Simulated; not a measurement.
# C_F in LiF (Fm-3m), charge +1, part 2 of 2

Wanted: the geometry of C_F at charge +1 in LiF (Fm-3m), and the states that it brings. We take a cell of 54 host atoms with 1 F taken out and 1 C put in.

Plane-wave PAW DFT, PBEsol; relaxation and single points of a defect supercell at fixed charge in a uniform background.

So far. Step 2 (Relaxing the atoms, PBEsol): Among the atoms that came to bonding distance: F12–C28 1.48 Å (from 2.83).

## (3) Single point on the relaxed structure

Level of this step: plane-wave PAW DFT, PBEsol; single point of a charged defect supercell on the structure relaxed with PBEsol; PAW set soft_1.

Defect states can disperse in a cell of this size, so the energy is taken again at a 2×2×2 shifted mesh, on the relaxed structure. This run also reports how far each state near the gap is spread, and the spin density at the nuclei.

The sampling is now a 2×2×2 shifted mesh.

The input, qp1_M2.point/input.yaml:

```yaml
crystal:
  checkpoint: "../qp1_M2.relax.run"
  host: checkpoint
total_charge: 1
basis:
  ecutwfc: 420
  xc_grid: 2
hamiltonian:
  xc: pbesol
  pseudopotentials: { kind: paw, paw: { folder: soft_1 }, xc_functional: pbe }
kpoints:
  mp_grid: { grid: [2, 2, 2], shift: [0.5, 0.5, 0.5] }
magnetization:
  spin_polarized: true
  initial_magnetization: 2
  spin_locking: { lock_magnetization: hard }
scf:
  occupations: { method: fermi_dirac, width: 0.01 }
  max_iter: 100
output:
  forces: true
  eigenvalues: true
  charged_corrections:
    epsilon: 2.09
    static_epsilon: 9.46
    defect_position: [0.5, 0.5, 0.5]
  eigenstates: { localisation: true }
  populations: true
  efg: {}
checkpoint:
  read: "../qp1_M2.relax.run"
  write: "../qp1_M2.point.run"
  compress: false
  write_wavefunctions: false
  write_every: 100000
```

Started as:

```bash
dft run input.yaml --threads 4 --pin off --max-ram 7536MiB --backend cpu --events-out ev --progress --plain --runs-dir out
```

Numbers of over 12 decimals in the logs are rounded to 6 here.

The log of the run:

```text
[...]
crystal.checkpoint: the structure is that of <dir>, a `relax` run, at its step 13: its result, under pbesol at a charge of 1 e; 54 atoms read, 0 with a starting moment; crystal.structure_sha256 for this input is
[...]
Crystal: 54 atoms, lattice volume = 434.138 Å³
Basis set: ecut = 420 eV, 8441 PW (Γ), exchange–correlation on 120×120×120 points (8 copies of the dense FFT grid, shifted against one another)
Bands: 188, of which v1, the nominal top of the filled ones, is band 133 counted from 1 (132 counted from 0)
Symmetry: 1 space group operations
[...]
k-points: 4 of 8 (time reversal used)
[...]
Starting moments: Σ|m| = 2 μB on 54 of 54 sites; this step starts from the density that it was given
[...]
SCF iter   6: F=-26619.170394 eV  HF=-26619.170394 eV  |F-HF|=6.11e-9  |Δ(HF+E_count)|=   5.76e-8  Δρ=1.23e-6 (↑1.23e-6 ↓1.23e-6)  dr2=2.23e-8  dr2_m=9.39e-10  M=2.000 μB ∫|m|=2.045 μB  ethr=3.76e-11  ⟨swp⟩=12.5  Hψ=7239  notcnv=0
SCF 1 converged in 6 iterations: F = -26619.170394 eV  dr2 = 2.23e-8
[...]
SCF converged after 6 iterations
Stability checked in part: among states of this total moment the steps that led to this state did not find it unstable. No probe was made; neither looks for a lower state of another moment (fixed_total_moment; see scf.lower_state_search)
Magnetization: 2.0000 μB (134.0000 up, 132.0000 down)
Absolute magnetization: 2.0449 μB (∫|ρ↑−ρ↓|, with the PAW one-centre terms)
[...]
Per-site moments (μB) at R_I (Å): [(5.5209547568990556e-5, 0.811972), (2.9310017682107788e-5, 0.801455), (0.00014653, 0.806522), [... 51 left out ...]
Free energy (F): -26619.170394 eV
[...]
Internal energy: -26619.170394 eV  (E = F + TS)
E sigma→0 (E₀):  -26619.170394 eV
Fermi energy:    5.163025 (↑ 6.253400, ↓ 3.655519) eV
[...]
--- Forces (eV/Å), atoms counted from 1 ---
  atom   1  Li     0.00022574    -0.00011657    -0.00011352
  atom   2  F     -0.00273788    -0.00009588     0.00195541
  [... 9 atoms left out ...]
  atom  12  F     -0.00942725    -0.00040369     0.00926182
  [... 13 atoms left out ...]
  atom  26  F     -0.00150108    -0.00305100    -0.00260190
  [... 1 atom left out ...]
  atom  28  C      0.01716941    -0.00201751    -0.01705368
  atom  29  Li     0.00644917     0.00673668     0.00640581
  [... 2 atoms left out ...]
  atom  32  F      0.00592048    -0.00152113    -0.00213265
  atom  33  Li     0.00256214     0.00109054     0.00369087
  [... 1 atom left out ...]
  atom  35  Li    -0.00610265    -0.00286559    -0.00608697
  [... 9 atoms left out ...]
  atom  45  Li     0.00391833     0.00413093     0.00962825
  [... 1 atom left out ...]
  atom  47  Li    -0.00260017    -0.00038520    -0.00376605
  [... 3 atoms left out ...]
  atom  51  Li    -0.00990408    -0.00502163    -0.00429993
  [... 3 atoms left out ...]
  max |Σ_I F_I| component: 2.47e-5 eV/Å
--- PAW observables at the nuclei: V_zz in 10²¹ V/m², potentials from the cell's mean, atoms counted from 1 ---
  [... 22 lines on atoms farther from the defect left out ...]
  atom  12  F  V_zz =   +19.692128   η = 0.1948   by run symmetry: allowed
            electrostatic potential = -731.859146 V   contact ρ = 3117.829575 e/Å³   contact ρ_s (e/Å³): all electrons +0.129793, valence +0.332003
  [... 26 lines on atoms farther from the defect left out ...]
  atom  26  F  V_zz =    +0.278611   η = 0.4781   by run symmetry: allowed
[...]
atom  28  C  V_zz =    +5.872464   η = 0.0737   by run symmetry: allowed
[...]
atom  29  Li V_zz =    -0.151892   η = 0.8306   by run symmetry: allowed
[...]
atom  32  F  V_zz =    +0.280468   η = 0.4366   by run symmetry: allowed
[...]
atom  33  Li V_zz =    +0.032393   η = 0.6510   by run symmetry: allowed
[...]
atom  35  Li V_zz =    -0.151922   η = 0.8229   by run symmetry: allowed
[...]
atom  45  Li V_zz =    +0.070644   η = 0.7659   by run symmetry: allowed
[...]
atom  47  Li V_zz =    +0.032405   η = 0.6386   by run symmetry: allowed
[...]
atom  51  Li V_zz =    +0.070670   η = 0.7669   by run symmetry: allowed
[...]
--- Charged-cell corrections in eV (Makov–Payne, q = +1.000 e, ε = 2.090 of the electrons, 9.460 with the ions) ---
[...]
E_corr1          = +1.314032  (monopole, q²α_M/2εL)
  F Makov-Payne    = n/a  (the rows are of the electrons' constant alone; dft place-levels tells what screens the charge)
[...]
--- Band table (eV; the first three rows and the last of 8) ---
[...]
[... further k-points left out ...]
--- Löwdin populations: 54 sites ---
  site symbol       q [e]    m [muB]
     0     Li      2.2167     0.0002
     1      F      7.7141     0.0000
  [... 9 atoms left out ...]
    11      F      7.2827     0.0823
  [... 13 atoms left out ...]
    25      F      7.7135     0.0050
  [... 1 atom left out ...]
    27      C      4.3739     1.7752
    28     Li      2.2262     0.0035
  [... 2 atoms left out ...]
    31      F      7.7135     0.0050
    32     Li      2.2325     0.0072
  [... 1 atom left out ...]
    34     Li      2.2263     0.0035
  [... 9 atoms left out ...]
    44     Li      2.2268    -0.0000
  [... 1 atom left out ...]
    46     Li      2.2326     0.0073
  [... 3 atoms left out ...]
    50     Li      2.2268    -0.0000
  [... 3 atoms left out ...]
  spilling = 0.005879 (of n_electrons = 266.000000)
```

The job ended after 25 s (4 threads of Intel Xeon 6975P-C (Granite Rapids), shared host; peak memory 2 GiB; 93 s of CPU time).

Under PBEsol at a 2×2×2 shifted mesh the largest force component on this structure is 0.02 eV/Å.

From eigenstates.tsv, first k-point; energies on the run's zero. The participation number counts the atoms that a state is spread over, of 54; bands count from 0.

```csv
spin,band,energy (eV),occupation,participation,largest share on,share
down,126,0.930,1.00,19.9,F4,0.11
down,127,0.945,1.00,18.7,F36,0.09
down,128,0.977,1.00,19.1,C28,0.11
down,129,0.983,1.00,17.4,F30,0.11
down,130,1.008,1.00,25.5,F36,0.06
down,131,1.012,1.00,25.5,F36,0.06
down,132,6.243,0.00,2.4,C28,0.64
down,133,6.522,0.00,2.3,C28,0.65
down,134,9.299,0.00,7.7,C28,0.28
down,135,10.376,0.00,23.8,C28,0.12
down,136,11.082,0.00,42.2,Li7,0.06
up,128,0.939,1.00,17.0,F36,0.10
up,129,0.964,1.00,14.2,F24,0.09
up,130,0.998,1.00,24.7,F36,0.06
up,131,1.002,1.00,24.3,F4,0.06
up,132,3.895,1.00,2.3,C28,0.65
up,133,4.110,1.00,2.2,C28,0.67
up,134,8.608,0.00,4.5,C28,0.41
up,135,10.167,0.00,25.7,F12,0.10
up,136,11.040,0.00,43.4,Li7,0.05
up,137,11.581,0.00,52.2,F8,0.03
up,138,11.776,0.00,49.4,F30,0.03
```

Under PBEsol at the first k-point of a 2×2×2 shifted mesh, the highest filled state is spin up, spread over 2 of 54 atoms, and the lowest empty one, 2.13 eV above it, is spin down, spread over 2 of 54 atoms.

Valence electrons by atom (Löwdin), nearest atoms first, with the excess over far atoms of the same element, which can also hold differences between inequivalent host sites (the log counts sites from 0):

```csv
atom,distance from the centre (Å),electrons,excess
C28,0.44,4.374,-
F12,1.92,7.283,-0.434
Li45,2.05,2.227,0.011
Li51,2.05,2.227,0.011
Li33,2.14,2.232,0.017
Li47,2.14,2.233,0.017
Li29,2.32,2.226,0.010
Li35,2.32,2.226,0.010
```

The largest moments in the atoms' spheres: C28 0.67, F12 0.08, F24 0.01, F30 0.01, F16 0.01, F10 0.01 μB.

Contact couplings A = (2/3) μ0 ge μB gN μN ρs / (2S h), for each element's most abundant magnetic isotope:

```csv
atom,isotope,distance from the centre (Å),contact spin density (e/Å³),A (MHz)
F12,19F,1.92,0.130,40.5
C28,13C,0.44,0.459,38.2
F24,19F,2.91,0.115,35.9
F30,19F,2.91,0.115,35.8
F16,19F,2.91,0.114,35.7
F10,19F,2.90,0.114,35.5
F22,19F,2.90,0.110,34.2
F34,19F,2.91,0.110,34.2
F40,19F,2.81,0.0484,15.1
F46,19F,2.82,0.0483,15.0
```

From the caveats of place-levels on the PBEsol run of this state at a 2×2×2 shifted mesh, each cut to its opening words:

- charge +1 (2 μB): its alignment with the host at atomic sites is doubtful: the cell is too small to show whether the defect's potential has decayed: take a larger one

## (4) Outcome

- charge: +1
- total moment: 2.00 μB, locked in the input
- energy gained in the first finished relaxation of this state as set up: 2.44 eV, from the randomly displaced start
- largest displacement from the ideal sites: 0.91 Å
- neighbours of C28: F 1.48, Li 2.08, Li 2.08, Li 2.19, Li 2.19, Li 2.37, Li 2.37 Å
- correction by place-levels, image charge and alignment (PBEsol): 0.34 eV
- move of C28 off its site: 0.45 Å
- highest filled state at the first k-point: spin up, spread over 2 of 54 atoms
- lowest empty state at the first k-point: 2.13 eV above it, spin down, spread over 2 of 54 atoms
- largest contact hyperfine coupling: 40 MHz (19F, F12)

In words: At charge +1 the cell relaxes by 2.44 eV from its start (a figure that depends in part on that start) in its first finished relaxation; after the last one (PBEsol) atoms stand up to 0.91 Å from the ideal sites; at the first k-point the highest filled state is spread over 2 of 54 atoms and the lowest empty one lies 2.13 eV above it. place-levels (PBEsol) holds charge +1 at 2 μB (lowest) and 0 μB (0.92 eV over the lowest), and puts (+1/0) at 3.06 eV above the valence top, with a gap of 9.06 eV. The energy fell by 2.439 eV from the randomly displaced start; against the sites as typed, F12 ends farthest off, by 0.91 Å, once the mean shift is taken out. Against a neutral run at the same places, place-levels reads the difference in charge as narrow (0.86 Å where it is widest against the cell, wide from 1.20 Å); the carrier so read can be that of either run. What this leaves open: the images are only 8.5 Å apart; PBEsol makes the gap too small and tends to spread out bound carriers.

[Logs are printed without paths, hosts, clocks, repeated set-up lines and the standing remarks that a program may print on its own settings, such as how far it seeks lower states.]

[Hosts, paths, dates, database ids (printed as entryN), source tags and the programs' standing remarks are cut or masked in the printed files.]

[A defect's name tells the site on which it was built; relaxed atoms can leave that site.]

[For some hosts the program warned that the k-mesh of the response run may be too coarse for force constants and the static dielectric constant; such warnings are not shown here.]
